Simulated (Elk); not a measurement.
# Ti2Co: cost and accuracy of the functional

Aim: see how far moments and order energies of Ti2Co move with the functional, and what each set costs.

Method: several functionals; all-electron APW+lo, Dirac cores, scalar-relativistic bands, in Elk 11.2.3 (patched build).

Report form: the programs' logs are mostly left out.

### Step 1. Set-up

It takes space group Fd-3m (No. 227, cubic). Conventional cell: a = 6.730 Å, b = 6.730 Å, c = 6.730 Å, α = 90.00°, β = 90.00°, γ = 90.00°. Nearest to Ti lie 6 Ti at 2.38 Å and 6 Co at 2.79 Å. Co has 12 Ti at 2.79 Å and 4 Co at 2.91 Å nearest. Farther neighbours are not listed.

Structure file:

```cif
data_structure
_symmetry_space_group_name_H-M 'P 1'
_symmetry_Int_Tables_number 1
_cell_length_a 4.7588
_cell_length_b 4.7588
_cell_length_c 4.7588
_cell_angle_alpha 60.000
_cell_angle_beta 60.000
_cell_angle_gamma 60.000
_cell_volume 76.21
loop_
_atom_site_label
_atom_site_type_symbol
_atom_site_fract_x
_atom_site_fract_y
_atom_site_fract_z
_atom_site_occupancy
Ti1 Ti 0.62500 0.62500 0.62500 1
Ti2 Ti 0.12500 0.62500 0.62500 1
Ti3 Ti 0.62500 0.62500 0.12500 1
Ti4 Ti 0.62500 0.12500 0.62500 1
Co5 Co 0.00000 0.00000 0.00000 1
Co6 Co 0.25000 0.25000 0.25000 1
```

The Ti–Ti (2.38 Å) distance is far shorter than such contacts usually are: the cell is unrelaxed and compressed, and its state need not be the compound's.

### Step 2. Set 1 (LDA (Perdew-Wang)), start ferro ++

Each set takes another functional on the same cell and mesh.

Moments are seeded by fields in the spheres (the last three columns under atoms), set against the wanted direction and reduced each loop.

Input file elk.in:

```
tasks
  0

xctype
  3

rgkmax
  7.0

nempty
  12

swidth
  0.002

reducebf
  0.5

epsengy
  1e-05

maxscl
  100

lmaxi
  3

spinpol
  .true.

sppath
  './'

avec
  0.00000000000 6.35892840937 6.35892840937
  6.35892840937 0.00000000000 6.35892840937
  6.35892840937 6.35892840937 0.00000000000

atoms
  2
  'Ti.in'
  4
  0.6250000000 0.6250000000 0.6250000000   0.000000 0.000000 0.000000
  0.1250000000 0.6250000000 0.6250000000   0.000000 0.000000 0.000000
  0.6250000000 0.6250000000 0.1250000000   0.000000 0.000000 0.000000
  0.6250000000 0.1250000000 0.6250000000   0.000000 0.000000 0.000000
  'Co.in'
  2
  0.0000000000 0.0000000000 0.0000000000   0.000000 0.000000 -0.150000
  0.2500000000 0.2500000000 0.2500000000   0.000000 0.000000 -0.150000

ngridk
  6 6 6
```

On the command line:

```console
$ OMP_NUM_THREADS=4 elk
```

Elapsed: 2.5 min, on 4 threads of Arm Neoverse V2, shared host; peak memory 0.39 GiB.

Spin moment in the muffin-tin sphere by atom:

```csv
atom,spin moment in the muffin-tin sphere (μB)
Ti1,0.031
Ti2,0.031
Ti3,0.031
Ti4,0.031
Co5,0.289
Co6,0.289
```

Read from the output:

- magnetization: 0.6861 μB
- final state: ferromagnetic

After 37 cycles the largest moment stands at 0.289 μB.

### Step 3. Set 1 (LDA (Perdew-Wang)), start antiferro +-

The second start gives the energy difference between the two end states, the quantity that is followed from set to set.

elk.in, as its differences from that of step 2:

```diff
@@ -49,3 +49,3 @@
   0.0000000000 0.0000000000 0.0000000000   0.000000 0.000000 -0.150000
-  0.2500000000 0.2500000000 0.2500000000   0.000000 0.000000 -0.150000
+  0.2500000000 0.2500000000 0.2500000000   0.000000 0.000000 0.150000
```

On the command line:

```console
$ OMP_NUM_THREADS=4 elk
```

Elapsed: 4.4 min, on 4 threads; peak memory 0.39 GiB.

The moments died away, and this build then starts once more from a stronger push, within the same count of loops. That gave no lower state.

Spin moment in the muffin-tin sphere by atom:

```csv
atom,spin moment in the muffin-tin sphere (μB)
Ti1,0.0000
Ti2,0.0000
Ti3,0.0000
Ti4,0.0000
Co5,0.0001
Co6,-0.0001
```

Numbers from this step:

```yaml
final_state: non-magnetic
```

This start lies +0.1 meV a seeded atom from the first; its moments have collapsed.

### Step 4. Set 2 (PBE), start ferro ++

elk.in, as its differences from that of step 3:

```diff
@@ -4,3 +4,3 @@
 xctype
-  3
+  20
 
@@ -49,3 +49,3 @@
   0.0000000000 0.0000000000 0.0000000000   0.000000 0.000000 -0.150000
-  0.2500000000 0.2500000000 0.2500000000   0.000000 0.000000 0.150000
+  0.2500000000 0.2500000000 0.2500000000   0.000000 0.000000 -0.150000
```

On the command line:

```console
$ OMP_NUM_THREADS=4 elk
```

Run time: 3.8 min. Hardware: 4 threads; peak memory 0.5 GiB; 15 min of CPU time.

Read from the output:

- magnetization: 1.260 μB
- final state: ferromagnetic
- largest moment: 0.5716 μB

The largest moment moves by +0.28 μB from set 1, at 1.5 times its CPU time.

### Step 5. Set 2 (PBE), start antiferro +-

elk.in, as its differences from that of step 4:

```diff
@@ -49,3 +49,3 @@
   0.0000000000 0.0000000000 0.0000000000   0.000000 0.000000 -0.150000
-  0.2500000000 0.2500000000 0.2500000000   0.000000 0.000000 -0.150000
+  0.2500000000 0.2500000000 0.2500000000   0.000000 0.000000 0.150000
```

On the command line:

```console
$ OMP_NUM_THREADS=4 elk
```

Wall time 8.7 min (4 threads); peak memory 0.51 GiB.

The moments died away, and this build then starts once more from a stronger push, within the same count of loops. That gave no lower state.

This step gave:

* final state: non-magnetic

This start lies +5.5 meV a seeded atom from the first, a change of +5.3 meV since set 1; its moments have collapsed.

### Step 6. Set 3 (PBEsol), start ferro ++

elk.in, as its differences from that of step 5:

```diff
@@ -4,3 +4,3 @@
 xctype
-  20
+  22
 
@@ -49,3 +49,3 @@
   0.0000000000 0.0000000000 0.0000000000   0.000000 0.000000 -0.150000
-  0.2500000000 0.2500000000 0.2500000000   0.000000 0.000000 0.150000
+  0.2500000000 0.2500000000 0.2500000000   0.000000 0.000000 -0.150000
```

On the command line:

```console
$ OMP_NUM_THREADS=4 elk
```

The job ended after 4.1 min (4 threads; peak memory 0.5 GiB; 16 min of CPU time).

This step gave:

* magnetization: 1.194 μB
* final state: ferromagnetic
* largest moment: 0.5373 μB

The largest moment moves by -0.03 μB from set 2, at 1.1 times its CPU time.

### Step 7. Set 3 (PBEsol), start antiferro +-

elk.in, as its differences from that of step 6:

```diff
@@ -49,3 +49,3 @@
   0.0000000000 0.0000000000 0.0000000000   0.000000 0.000000 -0.150000
-  0.2500000000 0.2500000000 0.2500000000   0.000000 0.000000 -0.150000
+  0.2500000000 0.2500000000 0.2500000000   0.000000 0.000000 0.150000
```

On the command line:

```console
$ OMP_NUM_THREADS=4 elk
```

Elapsed: 7.4 min, on 4 threads; peak memory 0.51 GiB.

The moments died away, and this build then starts once more from a stronger push, within the same count of loops. That gave no lower state.

Numbers from this step:

```
final state : non-magnetic
```

This start lies +3.9 meV a seeded atom from the first, a change of -1.5 meV since set 2; its moments have collapsed.

### Step 8. Set 4 (revPBE), start ferro ++

elk.in, as its differences from that of step 7:

```diff
@@ -4,3 +4,3 @@
 xctype
-  22
+  21
 
@@ -49,3 +49,3 @@
   0.0000000000 0.0000000000 0.0000000000   0.000000 0.000000 -0.150000
-  0.2500000000 0.2500000000 0.2500000000   0.000000 0.000000 0.150000
+  0.2500000000 0.2500000000 0.2500000000   0.000000 0.000000 -0.150000
```

On the command line:

```console
$ OMP_NUM_THREADS=4 elk
```

Elapsed: 4.8 min, on 4 threads; peak memory 0.51 GiB.

This step gave:

```yaml
magnetization: -1.323 μB
final_state: ferromagnetic
largest_moment: 0.6148 μB
```

The seeded moments ended reversed as a whole, which leaves the pattern as it was.

The largest moment moves by +0.08 μB from set 3, at 1.2 times its CPU time.

### Step 9. Set 4 (revPBE), start antiferro +-

elk.in, as its differences from that of step 8:

```diff
@@ -49,3 +49,3 @@
   0.0000000000 0.0000000000 0.0000000000   0.000000 0.000000 -0.150000
-  0.2500000000 0.2500000000 0.2500000000   0.000000 0.000000 -0.150000
+  0.2500000000 0.2500000000 0.2500000000   0.000000 0.000000 0.150000
```

On the command line:

```console
$ OMP_NUM_THREADS=4 elk
```

Run time: 10 min. Hardware: 4 threads; peak memory 0.51 GiB.

The moments died away, and this build then starts once more from a stronger push, within the same count of loops. That gave no lower state.

Numbers from this step:

```yaml
final_state: non-magnetic
```

This start lies +7.4 meV a seeded atom from the first, a change of +3.5 meV since set 3; its moments have collapsed.

### Step 10. Set 5 (Wu-Cohen GGA), start ferro ++

elk.in, as its differences from that of step 9:

```diff
@@ -4,3 +4,3 @@
 xctype
-  21
+  100 118 130
 
@@ -49,3 +49,3 @@
   0.0000000000 0.0000000000 0.0000000000   0.000000 0.000000 -0.150000
-  0.2500000000 0.2500000000 0.2500000000   0.000000 0.000000 0.150000
+  0.2500000000 0.2500000000 0.2500000000   0.000000 0.000000 -0.150000
```

On the command line:

```console
$ OMP_NUM_THREADS=4 elk
```

Elapsed: 3.8 min, on 4 threads; peak memory 0.51 GiB.

Numbers from this step:

```
magnetization  : 1.155 μB
final state    : ferromagnetic
largest moment : 0.5115 μB
```

The largest moment moves by -0.10 μB from set 4, at 0.79 times its CPU time.

### Step 11. Set 5 (Wu-Cohen GGA), start antiferro +-

elk.in, as its differences from that of step 10:

```diff
@@ -49,3 +49,3 @@
   0.0000000000 0.0000000000 0.0000000000   0.000000 0.000000 -0.150000
-  0.2500000000 0.2500000000 0.2500000000   0.000000 0.000000 -0.150000
+  0.2500000000 0.2500000000 0.2500000000   0.000000 0.000000 0.150000
```

On the command line:

```console
$ OMP_NUM_THREADS=4 elk
```

Elapsed: 7.3 min, on 4 threads; peak memory 0.51 GiB; 29 min of CPU time.

The moments died away, and this build then starts once more from a stronger push, within the same count of loops. That gave no lower state.

Numbers from this step:

```yaml
final_state: non-magnetic
```

This start lies +3.3 meV a seeded atom from the first, a change of -4.2 meV since set 4; its moments have collapsed.

### Step 12. Set 6 (AM05), start ferro ++

elk.in, as its differences from that of step 11:

```diff
@@ -4,3 +4,3 @@
 xctype
-  100 118 130
+  100 120 135
 
@@ -49,3 +49,3 @@
   0.0000000000 0.0000000000 0.0000000000   0.000000 0.000000 -0.150000
-  0.2500000000 0.2500000000 0.2500000000   0.000000 0.000000 0.150000
+  0.2500000000 0.2500000000 0.2500000000   0.000000 0.000000 -0.150000
```

On the command line:

```console
$ OMP_NUM_THREADS=4 elk
```

Run time: 4.5 min. Hardware: 4 threads; peak memory 0.51 GiB.

Read from the output:

- magnetization: -1.144 μB
- final state: ferromagnetic
- largest moment: 0.5105 μB

The seeded moments ended reversed as a whole, which leaves the pattern as it was.

The largest moment is that of set 5, at 1.2 times its CPU time.

### Step 13. Set 6 (AM05), start antiferro +-

elk.in, as its differences from that of step 12:

```diff
@@ -49,3 +49,3 @@
   0.0000000000 0.0000000000 0.0000000000   0.000000 0.000000 -0.150000
-  0.2500000000 0.2500000000 0.2500000000   0.000000 0.000000 -0.150000
+  0.2500000000 0.2500000000 0.2500000000   0.000000 0.000000 0.150000
```

On the command line:

```console
$ OMP_NUM_THREADS=4 elk
```

It took 8.7 min on 4 threads; peak memory 0.51 GiB.

The moments died away, and this build then starts once more from a stronger push, within the same count of loops. That gave no lower state.

Read from the output:

| Property | Result |
| --- | --- |
| final state | non-magnetic |

This start lies +3.1 meV a seeded atom from the first, a change of -0.2 meV since set 5; its moments have collapsed.

### Step 14. An attempt with other settings

A slip in the input shows what the program catches and what it lets pass.

elk.in, as its differences from that of step 2:

```diff
@@ -22,3 +22,3 @@
 maxscl
-  100
+  75
 
@@ -29,2 +29,8 @@
   .true.
+
+spinsprl
+  .true.
+
+vqlss
+  0.5 0.5
```

On the command line:

```console
$ OMP_NUM_THREADS=4 elk
```

The job ended after 0.06 s (4 threads; peak memory 0.05 GiB).

The program refused the input before any cycle.

The fault put into the input: a spiral wavevector with two numbers.

vqlss takes three components.

### Step 15. Side by side

List, by row:

```csv
set,functional,state from the first start,state from the second start,second less first (meV a seeded atom),"moment, first (μB)","moment, second (μB)",CPU time (s)
1,LDA (Perdew-Wang),ferromagnetic,non-magnetic,0.1442,0.2893,1.28e-4,1625
2,PBE,ferromagnetic,non-magnetic,5.462,0.5716,7.76e-5,2931
3,PBEsol,ferromagnetic,non-magnetic,3.932,0.5373,1.12e-4,2698
4,revPBE,ferromagnetic,non-magnetic,7.449,0.6148,1.11e-4,3578
5,Wu-Cohen GGA,ferromagnetic,non-magnetic,3.275,0.5115,3.72e-4,2608
6,AM05,ferromagnetic,non-magnetic,3.061,0.5105,1.97e-4,3112
```

### Step 16. Outcome

```json
{
  "range of the moment in the table, first start": "0.289 to 0.615 μB",
  "range of CPU time": "27 min to 60 min",
  "range of the energy difference": "0.144 to 7.45 meV a seeded atom"
}
```

For the first start the functionals give moments from 0.289 to 0.615 μB and energy differences from 0.144 to 7.45 meV a seeded atom, a spread that no finer setting would remove; all use the same cell, so differences in their own lattice constants don't enter. The second start loses its moments on every set, so the difference is that between moments and none.

[Logs and program files are shortened in this print: banners, set-up blocks, solver, clock and traceback lines can be left out without a mark of their own.]

[Logs are printed without paths, hosts, clocks, repeated set-up lines and the standing remarks that a program may print on its own settings, such as how far it seeks lower states.]

[Hosts, paths, dates, database ids (printed as entryN), source tags and the programs' standing remarks are cut or masked in the printed files.]

[Where a cell is said to come from a database of computed structures, the database is the Materials Project.]
